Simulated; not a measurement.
**In2Se3 (layers cut from the bulk crystal): the gap up the ladder of methods**

Which level of theory is worth its cost for the gap of In2Se3 (layers cut from the bulk crystal)?

Calculated with an electronic-structure code; density functionals, hybrids and G0W0, plane waves, PAW.

## Step 1: Set-up

The cell holds 5 atoms: 3 Se and 2 In. Cell: a = 3.901 Å, b = 3.902 Å, c = 36.000 Å, α = 90.0°, β = 90.0°, γ = 120.0°. It derives from In2Se3. Vacuum lies along c.

The structure was relaxed with PBEsol-D3(BJ). The runs that relaxed it are not among those shown. The Coulomb interaction is cut off across the vacuum.

## Step 2: PBEsol on the 6×6×1 mesh

Levels along a band path, at the cheap level, show where the edges lie and whether the meshes to come will hold them.

This step: DFT, PBEsol, plane waves, PAW; PAW set soft_1.

File input.yaml:

```yaml
crystal:
  lattice:
    - [3.9010316537, 0.0005764493, 0.0]
    - [-1.9515920352, 3.3786674895, 0.0]
    - [0.0, 0.0, 36.0]
  atoms:
    - { symbol: Se, position: [0.3357286195, 0.6691266763, 0.4114452661] }
    - { symbol: In, position: [0.6689993375, 0.3357468449, 0.4490245448] }
    - { symbol: Se, position: [0.002670878, 0.002662688, 0.5] }
    - { symbol: In, position: [0.3363424185, 0.6695785311, 0.5509754552] }
    - { symbol: Se, position: [0.6696131365, 0.3361986997, 0.5885547339] }
  periodic: [true, true, false]
kpoints:
  mp_grid: { grid: [6, 6, 1] }
  band_path:
    path:
      - [0, 0, 0]
      - [0.5, 0, 0]
      - [0.3333333333333, 0.3333333333333, 0]
      - [0, 0, 0]
    npoints: 10
hamiltonian:
  xc: pbesol
  pseudopotentials: { kind: paw, paw: { folder: soft_1 }, xc_functional: pbe }
scf:
  occupations: { method: fermi_dirac, width: 0.02 }
  n_extra_bands: 5
output:
  eigenvalues: true
  write_density: true
  write_potential: true
  elf: true
  volumetric_format: npy
```

Run with:

```bash
dft run input.yaml --threads 4 --pin off --max-ram 17510MiB --backend cpu --events-out ev --progress --plain --runs-dir out
```

Numbers of over 12 decimals in the logs are rounded to 6 here.

Log:

```text
scf.n_extra_bands = 5 over 37 filled bands (N_el = 74.0): the run solves 42 bands
Engine: dft, aarch64-unknown-linux-gnu
Pseudopotentials: kind: paw
Pseudopotential: Se, paw, valence charge 16, recommended cutoff 420 eV (normal), soft_1/Se.paw
Pseudopotential: In, paw, valence charge 13, recommended cutoff 420 eV (normal), soft_1/In.paw
Functional definition: PBEsol
  exchange = pbesol_x
  correlation = pbesol_c
Crystal: 5 atoms, lattice volume = 474.531 Å³
Basis set: ecut = 420 eV, 9401 PW (Γ)
Bands: 42, of which v1, the nominal top of the filled ones, is band 37 counted from 1 (36 counted from 0)
Symmetry: 2 space group operations
Space group: P-1 (ITA 2), of the structure as read, at distance tolerance 7.8e-5 Å
k-points: 20 of 36
Non-local potential: Se, projectors of the file, l = 0: 2, l = 1: 2, l = 2: 3, l = 3: 1
Non-local potential: In, projectors of the file, l = 0: 2, l = 1: 2, l = 2: 2, l = 3: 1
PAW form: soft (Blöchl's): semilocal exchange-correlation on the pseudo side does not see the compensation charge
PAW frozen core: Se, regenerated for the run's functional, and the local potential with it (the file was generated under x = pbe(κ = 0.804, μ = 0.219515), c = pbe(β = 0.066725))
PAW frozen core: In, regenerated for the run's functional, and the local potential with it (the file was generated under x = pbe(κ = 0.804, μ = 0.219515), c = pbe(β = 0.066725))
PAW one-centre angular grid: Se, 590 points (default); XC on 64 Gauss nodes
PAW one-centre angular grid: In, 590 points (default); XC on 64 Gauss nodes
Initial density: superposition of atomic densities (neutral atoms: chi_scale 0, normalization atom)
Initial wavefunctions: pseudopotential atomic-orbital guess
Functional: x = pbesol(κ = 0.804, μ = 0.123457), c = pbesol(β = 0.046)
SCF iter   1: F=—  HF=-27326.604680 eV  |F-HF|=—  |Δ(HF+E_count)|=         —  Δρ=1.64e-2  dr2=2.31e0  ethr=3.10e-3  ⟨swp⟩=15.7  Hψ=4927  notcnv=0
preconditioner: auto → Resta (q_TF=auto, 2.002 Å⁻¹)  ε∞=1.8  [insulator: Δε(μ)=0.913 eV  Ē_g=12.615 eV  σ=0.020 eV  W_gap=1.00  n_scr=76 (ndim 8)  ℏωp=11.3 eV  f_vac=0.722  D(μ)=0.00/eV (n_scr^D=0)  ε∞_Penn≈1.8  vacuum switching on, ρ_ref=1.2e-2 e/Å³]
SCF iter   2: F=—  HF=-27325.980655 eV  |F-HF|=—  |Δ(HF+E_count)|=   6.24e-1  Δρ=7.74e-3  dr2=5.59e-1  ethr=3.10e-3  ⟨swp⟩=4.1  Hψ=1657  notcnv=0  defer=17
SCF iter   3: F=—  HF=-27325.931400 eV  |F-HF|=—  |Δ(HF+E_count)|=   4.93e-2  Δρ=4.73e-3  dr2=2.82e-1  ethr=7.55e-4  ⟨swp⟩=4.8  Hψ=1509  notcnv=0  defer=17
SCF iter   4: F=—  HF=-27325.888601 eV  |F-HF|=—  |Δ(HF+E_count)|=   4.28e-2  Δρ=1.80e-3  dr2=1.12e-2  ethr=3.82e-4  ⟨swp⟩=4.0  Hψ=1420  notcnv=0  defer=17
SCF iter   5: F=—  HF=-27325.889068 eV  |F-HF|=—  |Δ(HF+E_count)|=   4.67e-4  Δρ=4.02e-4  dr2=6.48e-4  ethr=1.51e-5  ⟨swp⟩=3.1  Hψ=1587  notcnv=0  defer=17
SCF iter   6: F=—  HF=-27325.889127 eV  |F-HF|=—  |Δ(HF+E_count)|=   5.89e-5  Δρ=8.90e-5  dr2=3.19e-5  ethr=8.76e-7  ⟨swp⟩=3.0  Hψ=1776  notcnv=0  defer=17
SCF iter   7: F=—  HF=-27325.889247 eV  |F-HF|=—  |Δ(HF+E_count)|=   1.20e-4  Δρ=3.31e-5  dr2=3.43e-6  ethr=4.32e-8  ⟨swp⟩=2.9  Hψ=1856  notcnv=0  defer=17
SCF iter   8: F=—  HF=-27325.889251 eV  |F-HF|=—  |Δ(HF+E_count)|=   3.74e-6  Δρ=6.74e-6  dr2=2.21e-7  ethr=4.63e-9  ⟨swp⟩=3.0  Hψ=1322  notcnv=0  defer=17
SCF iter   9: F=-27325.889251 eV  HF=-27325.889251 eV  |F-HF|=1.04e-8  |Δ(HF+E_count)|=   1.67e-7  Δρ=1.63e-6  dr2=9.65e-9  ethr=1.35e-10  ⟨swp⟩=13.8  Hψ=3099  notcnv=0
SCF 1 converged in 9 iterations: F = -27325.889251 eV  dr2 = 9.65e-9
[...]
NSCF: frozen V_eff on 31 k-points
WARN: The output density's exchange-correlation potential varies sharply where the density is thin. Do not read a vacuum level from v_tot or v_xc, or from such a field of the output density. On a cell that repeats whose density bears no net charge and no dipole along the vacuum's axis use v_es (v_loc + v_h of the components); under efield.dipole_correction with no amplitude use v_es + v_field, which holds any externa [...]
SCF converged after 9 iterations
Free energy (F): -27325.889251 eV
Harris-Foulkes:  -27325.889251 eV  (|F-HF|=1.04e-8)
Internal energy: -27325.889242 eV  (E = F + TS)
E sigma→0 (E₀):  -27325.889247 eV
Entropy (-TS):   -0.000008 eV (-0.002 meV/atom)
Fermi energy:    -5.934536 eV
--- Per-component energies (eV) ---
  E_band       = -2243.455409
  E_kinetic    = 772.280867
  E_local      = -244118.552782  (includes V_loc(G=0)·N_el)
  E_nonlocal   = -399.600212
  E_hartree    = 121539.404934
  E_xc         = -536.133555
  E_vxc        = -449.254310  (∫ρ·V_xc dr)
  E_paw        = -14538.329482  (= ΣΔE_a)
  E_vpaw       = -1127.131743  (= ΣTr[D̂ρ^β])
  E_aug_tail   = -0.000827  (compensation charges beyond the density's cutoff)
  E_ewald      = 109951.544651
  E_core_change = 3.497162  (= ΣΔE_core)
  E_smearing   = -0.000008  (= −TS)
  E_closure    = 0.000000  (closes the sum)
  Σ components = -27325.889251   (vs F -27325.889251, Δ=0.00e0)
--- Band table (eV; the first three rows and the last of 20) ---
  k-point 0: bands = [... 33 lower, -6.2442, -6.2427, -6.1480, -6.1459, -4.5460, -3.1543, -2.9137, -0.9584, ... 1 higher]
  k-point 1: bands = [... 33 lower, -7.1821, -6.7285, -6.5624, -6.1314, -3.5502, -3.2559, -1.7885, -0.8953, ... 1 higher]
  k-point 2: bands = [... 33 lower, -7.6378, -7.1251, -6.5690, -6.2877, -5.0879, -2.9874, -2.1169, -0.5445, ... 1 higher]
  k-point 19: bands = [... 33 lower, -8.0957, -7.3697, -6.5054, -6.3819, -5.7537, -3.2904, -2.2591, -0.8009, ... 1 higher]
```

It took 13 s on 4 threads of Arm Neoverse V1, shared host; peak memory 1.1 GiB; 49 s of CPU time.

Numbers from this step:

| Property | Result |
| --- | --- |
| filled bands | 37 |
| gap | 0.3674 eV |
| valence top at | k = (0.100, 0.000, 0.000) |
| conduction bottom at | M |
| least direct gap | 0.6280 eV |
| cell height | 36 Å |
| thickness between outer atoms | 6.376 Å |
| ionisation potential (top face) | 6.122 eV |
| electron affinity (top face) | 5.755 eV |

The gap is indirect, with the least direct gap 0.26 eV higher.

## Step 3: PBEsol+SOC on the 6×6×1 mesh

The many-body steps leave out spin-orbit coupling, so its effect is taken from a two-component run, with twice the bands.

This step: DFT, PBEsol with spin-orbit coupling, plane waves, PAW; PAW set soft_1.

Edit input.yaml of step 2 so:

```diff
@@ -16,18 +16,17 @@
     path:
-      - [0, 0, 0]
-      - [0.5, 0, 0]
-      - [0.3333333333333, 0.3333333333333, 0]
-      - [0, 0, 0]
-    npoints: 10
+      - [0.0, 0.0, 0.0]
+      - [0.5, 0.0, 0.0]
+      - [0.3333333333, 0.3333333333, 0.0]
+      - [0.1, 0.0, 0.0]
+    npoints: 1
 hamiltonian:
   xc: pbesol
-  pseudopotentials: { kind: paw, paw: { folder: soft_1 }, xc_functional: pbe }
+  pseudopotentials: { kind: paw_fr, paw: { folder: soft_1 }, xc_functional: pbe }
 scf:
   occupations: { method: fermi_dirac, width: 0.02 }
-  n_extra_bands: 5
+  n_extra_bands: 10
+magnetization:
+  noncollinear: true
+  spin_orbit: true
 output:
   eigenvalues: true
-  write_density: true
-  write_potential: true
-  elf: true
-  volumetric_format: npy
```

Log:

```text
[...]
non-collinear run that drives no moment, with spin-orbit: no starting moment large enough to seed its density (crystal.atoms[].spin), no starting occupations that ask for one, no magnetisation constraint and no magnetic field, so the semilocal B_xc is pinned to zero
Crystal: 5 atoms, lattice volume = 474.531 Å³
Basis set: ecut = 420 eV, 9401 PW (Γ)
Bands: 84, of which v1, the nominal top of the filled ones, is band 74 counted from 1 (73 counted from 0)
Symmetry: 2 space group operations + 2 with time reversal
[...]
k-points: 20 of 36
Projection manifold: j_resolved (fully-relativistic pseudo-atomic orbitals)
[...]
iter 1 solved again at ethr=3.07e-3 eV; its pass at ethr=3.10e-3 eV (dr2=2.27e0 eV) is discarded
[...]
site 1: m = (+0.0000, +0.0000, +0.0000) μB, |m| = 0.0000 μB  (R = 1.08 Å)
  site 2: m = (+0.0000, +0.0000, +0.0000) μB, |m| = 0.0000 μB  (R = 1.20 Å)
  site 3: m = (+0.0000, +0.0000, +0.0000) μB, |m| = 0.0000 μB  (R = 1.08 Å)
  site 4: m = (+0.0000, +0.0000, +0.0000) μB, |m| = 0.0000 μB  (R = 1.08 Å)
Free energy (F): -27330.112091 eV
[...]
Internal energy: -27330.112048 eV  (E = F + TS)
E sigma→0 (E₀):  -27330.112069 eV
Entropy (-TS):   -0.000043 eV (-0.009 meV/atom)
Fermi energy:    -5.886331 eV
[...]
--- Band table (eV; the first three rows and the last of 20) ---
  k-point 0: bands = [... 70 lower, -6.0935, -6.0935, -6.0067, -6.0067, -4.5295, -4.5295, -3.1484, -3.1484, ... 6 higher]
  k-point 1: bands = [... 70 lower, -6.5059, -6.5059, -6.1175, -6.1175, -3.5437, -3.5437, -3.2508, -3.2508, ... 6 higher]
  k-point 2: bands = [... 70 lower, -6.5975, -6.5975, -6.2471, -6.2471, -5.0819, -5.0819, -2.9792, -2.9792, ... 6 higher]
  k-point 19: bands = [... 70 lower, -6.5823, -6.5823, -6.3037, -6.3037, -5.7444, -5.7444, -3.2807, -3.2807, ... 6 higher]
[key lines of the parts left out:]
SCF converged after 9 iterations
Magnetization: |M| = 0.0000 μB,  M = (+0.0000, +0.0000, +0.0000) μB
```

Elapsed: 80 s, on 4 threads; peak memory 2.8 GiB.

Numbers from this step:

| Property | Result |
| --- | --- |
| gap | 0.2611 eV |
| valence top at | Γ |
| conduction bottom at | M |
| least direct gap | 0.5587 eV |
| cell height | 36 Å |
| thickness between outer atoms | 6.376 Å |
| ionisation potential (top face) | 6.007 eV |
| electron affinity (top face) | 5.746 eV |

The gap stands −0.11 eV against PBEsol.

## Step 4: HSE06 on the 3×3×1 mesh

The screened hybrid is the usual rung above semilocal functionals: a quarter of exact exchange, cut off beyond a few ångström.

This step: DFT, HSE06, plane waves, PAW; PAW set soft_1.

input.yaml, the sections that differ from step 3:

```yaml
kpoints:
  mp_grid: { grid: [3, 3, 1] }
  band_path:
    path:
      - [0.0, 0.0, 0.0]
      - [0.5, 0.0, 0.0]
      - [0.3333333333, 0.3333333333, 0.0]
      - [0.1, 0.0, 0.0]
    npoints: 1
hamiltonian:
  xc: hse06
  pseudopotentials: { kind: paw, paw: { folder: soft_1 } }
scf:
  occupations: { method: fixed }
  n_extra_bands: 5
# crystal, output: as in step 3
# magnetization: removed
```

Log:

```text
[...]
exact exchange: scf.exx.singularity resolves to wigner_seitz, which cuts the screened interaction at the faces of the exchange supercell's Wigner-Seitz cell, so that each pair interacts once, at the shortest of its separations (the periodic images that this leaves out come, for a point-like exchange hole, to about 0.001 eV on a filled level). The cut falls within the interaction's reach, and what an exchange supercel [...]
[...]
k-point 0: bands = [... 33 lower, -6.7988, -6.7971, -6.6998, -6.6975, -4.1804, -2.6126, -2.4393, -0.5040, ... 1 higher]
  k-point 1: bands = [... 33 lower, -8.2577, -7.7423, -7.1034, -6.8293, -4.8550, -2.5059, -1.6617, -0.1732, ... 1 higher]
  k-point 2: bands = [... 33 lower, -8.2581, -7.7444, -7.1025, -6.8307, -4.8560, -2.5067, -1.6629, -0.1750, ... 1 higher]
  k-point 4: bands = [... 33 lower, -8.2578, -7.7428, -7.1032, -6.8296, -4.8552, -2.5061, -1.6620, -0.1737, ... 1 higher]
  the weakly bound empty levels are not read free of the cell's end (exact_exchange)
[key lines of the parts left out:]
Free energy (F): -27617.449584 eV
Fermi energy:    -6.697521 eV
```

Elapsed: 2.5 min, on 4 threads; peak memory 5.1 GiB; 9.2 min of CPU time.

This step gave:

- gap: 1.056 eV
- valence top at: k = (0.100, 0.000, 0.000)
- conduction bottom at: M
- least direct gap: 1.329 eV
- ionisation potential (top face): 6.662 eV
- electron affinity (top face): 5.606 eV

The gap stands +0.69 eV against PBEsol.

## Step 5: G0W0@PBEsol, 6×6×1 mesh, 380 empty bands, screening to 50 eV, PAW set soft_1 files

Now the one-shot GW correction: screening in the RPA, then the self-energy of the levels asked for. This step takes PAW set soft_1 files.

This step: G0W0 on PBEsol, plane waves, PAW; PAW set soft_1.

Edit input.yaml of step 4 so:

```diff
@@ -13,17 +13,14 @@
 kpoints:
-  mp_grid: { grid: [3, 3, 1] }
-  band_path:
-    path:
-      - [0.0, 0.0, 0.0]
-      - [0.5, 0.0, 0.0]
-      - [0.3333333333, 0.3333333333, 0.0]
-      - [0.1, 0.0, 0.0]
-    npoints: 1
+  mp_grid: { grid: [6, 6, 1] }
 hamiltonian:
-  xc: hse06
-  pseudopotentials: { kind: paw, paw: { folder: soft_1 } }
+  xc: pbesol
+  pseudopotentials: { kind: paw, paw: { folder: soft_1 }, xc_functional: pbe }
 scf:
   occupations: { method: fixed }
-  n_extra_bands: 5
-output:
-  eigenvalues: true
+  convergence: { dr2_threshold: 1.0e-10 }
+gw:
+  n_empty_bands: 380
+  ecut_chi: 50.0
+  qp_bands: [v2, c2]
+  qp_kpoints: band_edges
+  screening: { model: contour_deformation }
```

Log:

```text
[...]
Crystal: 5 atoms, lattice volume = 474.531 Å³
Basis set: ecut = 420 eV, 9401 PW (Γ)
Bands: 45, of which v1, the nominal top of the filled ones, is band 37 counted from 1 (36 counted from 0)
[... 1 set-up line as in the run before ...]
[...]
k-points: 20 of 36
[...]
18    39     -3.0898   -10.6488    -3.3305   -14.9264  0.6911    -2.4085    -2.1428  root ?
    19    36     -6.5053   -17.5206     2.1434   -15.1760  0.6695    -6.7116    -6.7066  root
    19    37     -6.3818   -17.9487     2.0027   -15.7850  0.6779    -6.5464    -6.5428  root
    19    38     -5.7536   -10.6572    -2.4648   -13.5358  0.7043    -5.3067    -5.3398  root
    19    39     -3.2903    -9.7027    -3.3912   -14.0315  0.6974    -2.6284    -2.3527  root ?
[key lines of the parts left out:]
SCF converged after 12 iterations
Free energy (F): -27325.889250 eV
Fermi energy:    -6.131331 eV
```

Run time: 15 min. Hardware: 4 threads; peak memory 3.7 GiB; 59 min of CPU time.

This step gave:

| Item | Value |
| --- | --- |
| bands summed | 417 |
| plane waves in the screening matrix | 365 |
| G0W0 gap on the mesh | 0.9287 eV |
| k of the valence top | 0, 0.1667, 0 |
| k of the conduction bottom | -0.5, 0, 0 |
| starting gap on the mesh | 0.3765 eV |
| least direct G0W0 gap on the computed points | 1.203 eV |

The gap on the mesh goes from 0.38 eV to 0.93 eV, a correction of +0.55 eV. Between the two edge states, bare exchange in place of the xc potential would open the gap by 4.95 eV, and correlation takes back 4.40 eV.

## Step 6: The ladder

Times are wall times on 4 threads of Arm Neoverse V1, shared host, good to a factor of about two. G0W0 rows are gaps on the mesh, lowered by the amount that the mesh misses the start's edges, a rough step that assumes the same correction there, and left as they are where G0W0 moved an edge. Each GW time includes its own self-consistent start, and the row with a band path holds that path's cost.

```csv
level,mesh,"empty bands, cutoff",gap (eV),least direct gap (eV),time
PBEsol,6×6×1,-,0.37,0.63,13 s
PBEsol+SOC,6×6×1,-,0.26,0.56,80 s
HSE06,3×3×1,-,1.06,1.33,2.5 min
G0W0@PBEsol,6×6×1,"380, 50 eV",0.92,-,15 min
```

## Step 7: Outcome

| Property | Result |
| --- | --- |
| PBEsol | 0.37 eV |
| PBEsol+SOC | 0.26 eV |
| HSE06 | 1.06 eV |
| G0W0@PBEsol | 0.92 eV (417 bands) |
| how G0W0 is read | gap on the mesh, lowered by the amount that the mesh misses the start's edges, a rough step that assumes the same correction there |
| known limits | not at the basis limit; coarse mesh for a sheet; no spin-orbit coupling |

What this shows: The lowest rung within 0.25 eV of G0W0@PBEsol is HSE06 (1.06 eV). Of the functionals, HSE06 lies nearest G0W0@PBEsol (+0.14 eV), at 0.16 times its time. Spin-orbit coupling changes the PBEsol gap by −0.11 eV; only rows marked SOC hold it. Bands and cutoff are finite, so the gap is not at the basis limit. The miss can reach some tenths of an eV and take either sign; the mesh is an error of its own. The mesh in the plane is coarse for a sheet; gap and any exciton binding can still move on denser ones.

[Paths, hosts, dates, memory and timing lines, banners, echoed tables and standing remarks are left out of the program output.]

[Logs are printed without paths, hosts, clocks, repeated set-up lines and the standing remarks that a program may print on its own settings, such as how far it seeks lower states.]

[Runs of the session that timed out or met a known fault of the program may be left out.]

[Cells called generated may have been cut or substituted from an entry of the Crystallography Open Database or the Materials Project.]

[Hosts, paths, dates, database ids (printed as entryN), source tags and the programs' standing remarks are cut or masked in the printed files.]
